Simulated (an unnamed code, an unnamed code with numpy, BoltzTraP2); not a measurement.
# How the level of theory moves the band edges of LiC

Which level of theory is worth its cost for the band edges of LiC?

Main program and level: unnamed code; DFT PBEsol, scalar-relativistic, plane waves, PAW, in the first sound run; inputs show where later runs differ.

## (1) The starting structure

The structure is orthorhombic, space group Immm (No. 71). The conventional cell has a = 3.652 Å, b = 4.831 Å, c = 5.434 Å, α = 90.00°, β = 90.00°, γ = 90.00°. Nearest to Li lie 6 C at 2.21 to 2.40 Å. C has 1 C at 1.23 Å and 6 Li at 2.21 to 2.40 Å nearest. Farther neighbours are not listed.

As a file:

```cif
data_structure
_symmetry_space_group_name_H-M 'Immm'
_symmetry_Int_Tables_number 71
_cell_length_a 3.6520
_cell_length_b 4.8312
_cell_length_c 5.4344
_cell_angle_alpha 90.000
_cell_angle_beta 90.000
_cell_angle_gamma 90.000
_cell_volume 95.88
loop_
_atom_site_label
_atom_site_type_symbol
_atom_site_symmetry_multiplicity
_atom_site_Wyckoff_symbol
_atom_site_fract_x
_atom_site_fract_y
_atom_site_fract_z
_atom_site_occupancy
Li1 Li 4 j 0.50000 0.00000 0.73600 1
C1 C 4 g 0.50000 0.62690 0.50000 1
```

## (2) The cell as tabulated

The cell keeps its given size, so that the results do not carry the functional's error in volume. The ions relax in it.

Input file input.yaml:

```yaml
crystal:
  lattice:
    - [-1.826, 2.4156, 2.7172]
    - [1.826, -2.4156, 2.7172]
    - [1.826, 2.4156, -2.7172]
  atoms:
    - { symbol: Li, position: [0.736, 0.236, 0.5] }
    - { symbol: Li, position: [0.264, 0.764, 0.5] }
    - { symbol: C, position: [0.1269, 0.0, 0.1269] }
    - { symbol: C, position: [0.8731, 0.0, 0.8731] }
kpoints:
  mp_grid: { grid: [8, 8, 8] }
hamiltonian:
  xc: pbesol
scf:
  occupations: { method: gaussian, width: 0.02 }
output:
  forces: true
  stress: true
  eigenvalues: true
  populations: true
relax:
  adjacent_minimum: "off"
  f_tol: 0.001
  max_steps: 60
```

Command:

```sh
$ dft run input.yaml --threads 2 --pin off --max-ram 5120MiB --backend cpu --events-out ev --progress --plain --runs-dir out
```

Numbers of over 12 decimals in the logs are rounded to 6 here.

What it wrote:

```text
[...]
atoms:
    - { symbol: Li, position: [0.738279, 0.238279, 0.5] }
    - { symbol: Li, position: [0.261721, 0.761721, 0.500000] }
    - { symbol: C, position: [0.130223, 0, 0.130223] }
    - { symbol: C, position: [0.869777, 0, 0.869777] }
--- Löwdin populations: 4 sites ---
  site symbol       q [e]
     0     Li      2.3160
     1     Li      2.3160
     2      C      4.6233
     3      C      4.6233
  spilling = 0.008677 (of n_electrons = 14.000000)
[key lines of the parts left out:]
SCF converged after 6 iterations
Free energy (F): -899.102021 eV
Fermi energy:    2.545160 eV
P = ⅓ Tr σ = -1.8501 GPa (-18.501 kbar)
```

Wall time 6.6 s (2 threads of Arm Neoverse V2, shared host); peak memory 0.35 GiB; 13 s of CPU time.

Relaxation path:

```
step  energy less that of the first step (eV)  largest force component (eV/Å)
   1                                   0.0000                          2.7403
   2                                  -0.0423                          0.3487
   3                                  -0.0431                          0.0235
   4                                  -0.0431                          0.0007
   5                                  -0.0431                          0.0007
```

Forces are held to the 8 operations that the run works with; a distortion that breaks them can't arise in this run.

The atoms that moved most (Å):

```
atom     dx      dy      dz  length
  C4  0.000  -0.016   0.000   0.016
  C3  0.000   0.016   0.000   0.016
 Li1  0.000   0.000   0.012   0.012
 Li2  0.000   0.000  -0.012   0.012
```

The relaxed structure:

```xyz
4
Lattice="-1.8260 2.4156 2.7172 1.8260 -2.4156 2.7172 1.8260 2.4156 -2.7172" Properties=species:S:1:pos:R:3 pbc="T T T"
Li    0.0000    2.4156    1.2949
Li    1.8260    0.0000    1.4223
C     0.0000    0.6291    0.0000
C     0.0000    4.2021    0.0000
```

Numbers from this step:

```
free energy                         : -899.1020 eV
pressure                            : -1.850 GPa
energy per atom                     : -224.7755 eV
volume per atom                     : 11.99 Å³
VBM k                               : 0.25, 0.25, 0.25
CBM k                               : 0, 0, 0
gap on the ground-state mesh        : 3.239 eV
direct gap on the ground-state mesh : 3.554 eV
```

The relaxation ends 11 meV an atom lower, with a largest force component of 7.3e-4 eV/Å.

## (3) Curvature at the band edges

The curvature is taken from levels at small steps around each extremum, in 13 directions and at two step lengths.

Input file input.yaml:

```yaml
crystal:
  lattice:
    - [-1.826, 2.4156, 2.7172]
    - [1.826, -2.4156, 2.7172]
    - [1.826, 2.4156, -2.7172]
  atoms:
    - { symbol: Li, position: [0.7382793381, 0.2382793381, 0.5] }
    - { symbol: Li, position: [0.2617206619, 0.7617206619, 0.5] }
    - { symbol: C, position: [0.1302225076, 0.0, 0.1302225076] }
    - { symbol: C, position: [0.8697774924, 0.0, 0.8697774924] }
kpoints:
  mp_grid: { grid: [8, 8, 8] }
hamiltonian:
  xc: pbesol
scf:
  occupations: { method: gaussian, width: 0.01 }
  n_extra_bands: 10
output:
  eigenvalues: true
  eigenstates:
    kpoints:
      - [0.0, 0.0, 0.0]
      - [-0.002324935, 0.002324935, 0.002324935]
      - [0.003075637, -0.003075637, 0.003075637]
      - [0.003459646, 0.003459646, -0.003459646]
      - [0.000530827, -0.000530827, 0.003818782]
      - [-0.003818782, 0.003818782, -0.000530827]
      - [0.000802362, 0.004090317, -0.000802362]
      - [-0.004090317, -0.000802362, 0.004090317]
      [... 257 more points cut here ...]
checkpoint:
  read: start.run
  write: ck
  compress: false
  write_wavefunctions: false
  write_every: 100000
```

What it wrote:

```text
Warning: checkpoint.read: basis.xc_grid differs: saved 2, current 1 (points along each axis for each point of the dense box; where the key is left out runs that use forces, runs that use the stress, dielectric runs by a finite field, finite-displacement phonons, runs of phonons.displacement_patterns under a GGA or a meta-GGA, phonons by method: dfpt, dielectric runs by the response, runs on support functions, runs on [...]
[...]
--- Band table (eV; the first three rows and the last of 95) ---
  k-point 0: bands = [... 3 lower, -1.2877, -0.9530, 0.4892, 0.6106, 4.1646, 7.3362, 8.3659, 10.5390, ... 6 higher]
  k-point 1: bands = [... 3 lower, -1.7380, -0.5077, 0.2930, 0.4298, 4.4916, 6.8054, 8.6372, 10.3246, ... 6 higher]
  k-point 2: bands = [... 3 lower, -2.1570, -0.5018, -0.1013, 0.4352, 5.2398, 5.6043, 9.2988, 10.6175, ... 6 higher]
  k-point 94: bands = [... 3 lower, -2.9883, -1.2266, -0.2310, 0.0239, 7.8950, 8.4846, 8.5418, 10.1253, ... 6 higher]
[key lines of the parts left out:]
SCF converged after 6 iterations
Free energy (F): -899.102052 eV
Fermi energy:    2.545169 eV
```

The job ended after 4.2 s (2 threads; peak memory 0.34 GiB; 8.1 s of CPU time).

This step gave:

```yaml
free_energy: -899.1021 eV
gap: 3.239 eV
least_direct_gap_at_the_extrema: 3.554 eV
```

Principal masses from central differences at 0.008 and 0.03 1/Å; none where several bands meet, where no mass tensor could be fitted or where the gap at the point is too small for a parabola. Band extrema:

```
      band              point      k1       k2      k3  valleys in the zone  degeneracy  E - E_VBM (eV)  direct gap there (eV)  m1 (m_e)  m2 (m_e)  m3 (m_e)  DOS mass of one valley (m_e)  conductivity mass (m_e)  non-parabolicity (1/eV)
conduction                  Γ       0        0       0                    1           1           3.239                  3.554     0.459     0.494      1.31                         0.667                    0.604                        -
conduction                  T       0        0    -0.5                    2           1           3.354                  3.554     0.628     0.886     0.909                         0.797                    0.785                        -
conduction                  R       0     -0.5       0                    2           1           3.479                  4.342     0.458      1.27      1.66                         0.986                    0.838                        -
   valence                  W    0.25     0.25    0.25                    2           1               0                  3.996     0.864      3.73      4.74                          2.48                     1.83                        -
   valence  (0.16,-0.16,0.37)  0.1613  -0.1613  0.3658                    4           1         -0.0661                  4.859     0.874      3.67      4.62                          2.46                     1.84                        -
```

The refined gap is 3.239 eV, within a few meV of the value on the ground-state mesh.

## (4) Self-consistent run, LDA

This step: DFT LDA, scalar-relativistic, plane waves, PAW (unnamed code).

input.yaml, the sections that differ from step 3:

```yaml
hamiltonian:
  xc: lda
scf:
  occupations: { method: gaussian, width: 0.01 }
output:
  forces: true
  stress: true
  eigenvalues: true
  populations: true
# crystal, kpoints: as in step 3
# checkpoint: removed
```

What it wrote:

```text
[...]
Crystal: 4 atoms, lattice volume = 47.941 Å³
Basis set: ecut = 420 eV, 923 PW (Γ)
Bands: 11, of which v1, the nominal top of the filled ones, is band 7 counted from 1 (6 counted from 0)
Symmetry: 8 space group operations
[...]
k-points: 95 of 512
[...]
k-point 2: bands = [... 3 lower, -2.2626, -0.6865, -0.3054, 0.2394, 5.0020, 5.3869, 9.0552, 10.3201]
  k-point 94: bands = [... 3 lower, -3.0967, -1.4152, -0.4391, -0.1793, 7.6684, 8.2403, 8.3116, 9.8700]
--- Löwdin populations: 4 sites ---
  site symbol       q [e]
     0     Li      2.3188
     1     Li      2.3188
     2      C      4.6176
     3      C      4.6176
  spilling = 0.009087 (of n_electrons = 14.000000)
[key lines of the parts left out:]
SCF converged after 6 iterations
Free energy (F): -888.972856 eV
Fermi energy:    2.316671 eV
P = ⅓ Tr σ = -4.6173 GPa (-46.173 kbar)
```

The job ended after 1.6 s (2 threads; peak memory 0.32 GiB; 3 s of CPU time).

Numbers from this step:

```
free energy                         : -888.9729 eV
pressure                            : -4.617 GPa
energy per atom                     : -222.2432 eV
gap on the ground-state mesh        : 3.200 eV
direct gap on the ground-state mesh : 3.507 eV
```

For the gap on the ground-state mesh, step 3 gave 3.24 eV; this run, with LDA and other band count, gives 3.20 eV.

## (5) Curvature at the band edges, LDA

Against step 3, at the same geometry, the functional changes.

input.yaml, the sections that differ from step 4:

```yaml
scf:
  occupations: { method: gaussian, width: 0.01 }
  n_extra_bands: 10
output:
  eigenvalues: true
  eigenstates:
    kpoints:
      - [0.0, 0.0, 0.0]
      - [-0.002324935, 0.002324935, 0.002324935]
      - [0.003075637, -0.003075637, 0.003075637]
      - [0.003459646, 0.003459646, -0.003459646]
      - [0.000530827, -0.000530827, 0.003818782]
      - [-0.003818782, 0.003818782, -0.000530827]
      - [0.000802362, 0.004090317, -0.000802362]
      - [-0.004090317, -0.000802362, 0.004090317]
      [... 257 more points cut here ...]
checkpoint:
  read: start.run
  write: ck
  compress: false
  write_wavefunctions: false
  write_every: 100000
# crystal, kpoints, hamiltonian: as in step 4
```

Total energies of two functionals don't compare.

What it wrote:

```text
[...]
Crystal: 4 atoms, lattice volume = 47.941 Å³
Basis set: ecut = 420 eV, 923 PW (Γ)
Bands: 17, of which v1, the nominal top of the filled ones, is band 7 counted from 1 (6 counted from 0)
Symmetry: 8 space group operations
[...]
k-points: 95 of 512
[...]
--- Band table (eV; the first three rows and the last of 95) ---
  k-point 0: bands = [... 3 lower, -1.3590, -1.1540, 0.2905, 0.4095, 3.9167, 7.1176, 8.1164, 10.2677, ... 6 higher]
  k-point 1: bands = [... 3 lower, -1.8483, -0.6726, 0.0922, 0.2283, 4.2463, 6.5852, 8.3930, 10.0423, ... 6 higher]
  k-point 2: bands = [... 3 lower, -2.2626, -0.6865, -0.3054, 0.2394, 5.0020, 5.3869, 9.0552, 10.3201, ... 6 higher]
  k-point 94: bands = [... 3 lower, -3.0967, -1.4152, -0.4391, -0.1793, 7.6684, 8.2403, 8.3116, 9.8700, ... 6 higher]
[key lines of the parts left out:]
SCF converged after 2 iterations
Free energy (F): -888.972856 eV
Fermi energy:    2.316673 eV
```

Wall time 3.7 s (2 threads); peak memory 0.34 GiB; 7.2 s of CPU time.

Numbers from this step:

```
gap                             : 3.2 eV
least direct gap at the extrema : 3.507 eV
```

Principal masses from central differences at 0.008 and 0.03 1/Å; none where several bands meet, where no mass tensor could be fitted or where the gap at the point is too small for a parabola. Band extrema:

```
      band              point      k1       k2      k3  valleys in the zone  degeneracy  E - E_VBM (eV)  direct gap there (eV)  m1 (m_e)  m2 (m_e)  m3 (m_e)  DOS mass of one valley (m_e)  conductivity mass (m_e)  non-parabolicity (1/eV)
conduction                  Γ       0        0       0                    1           1             3.2                  3.507     0.453     0.485      1.31                          0.66                    0.596                        -
conduction                  T       0        0    -0.5                    2           1           3.356                  3.562     0.628     0.901     0.921                         0.805                    0.792                        -
conduction                  R       0     -0.5       0                    2           1           3.456                  4.309     0.453      1.23      1.66                         0.973                    0.827                        -
   valence                  W    0.25     0.25    0.25                    2           1               0                  3.986     0.885      3.69       4.8                           2.5                     1.86                        -
   valence  (0.16,-0.16,0.36)  0.1617  -0.1617  0.3626                    4           1          -0.062                  4.881     0.888       3.5      4.38                          2.39                     1.83                        -
```

The gap goes from 3.24 eV at the first level to 3.20 eV.

## (6) The levels side by side

This step: a comparison of the levels above (unnamed code with numpy post-processing).

Conductivity masses. Electrons: from the curvature at the edge. Holes: from the curvature at the edge. CPU times add up the ground-state, band and mass runs of each level on shared hosts; where the first level's ground state is a relaxation, they do not compare like with like.

```
      level  gap (eV)  VBM  CBM  electron conductivity mass (mₑ)  hole conductivity mass (mₑ)  CPU (s)
PBEsol, PAW     3.239    W    Γ                            0.604                         1.83       38
   LDA, PAW     3.200    W    Γ                            0.596                         1.86       24
```

## (7) Summary of results

| Quantity | Value |
| --- | --- |
| PBEsol, PAW | gap 3.24 eV, W to Γ, electron conductivity mass 0.604 mₑ |
| LDA, PAW | gap 3.20 eV, W to Γ, electron conductivity mass 0.596 mₑ |

The electron mass stays between 0.596 and 0.604 mₑ. At the common cell the levels leave pressures from -4.6 to -1.9 GPa; each relaxed on its own would give another gap. Every level here is semilocal, and such functionals tend to give gaps that are too small, so their spread is no measure of the error. All levels share one cell, so the differences come from the level of theory, with the cutoffs and files that go with it.

[Launcher and loader lines and one remark on files are left out of these logs.]

[Logs are printed without paths, hosts, clocks, repeated set-up lines and the standing remarks that a program may print on its own settings, such as how far it seeks lower states.]

[Hosts, paths, dates, database ids (printed as entryN), source tags and the programs' standing remarks are cut or masked in the printed files.]
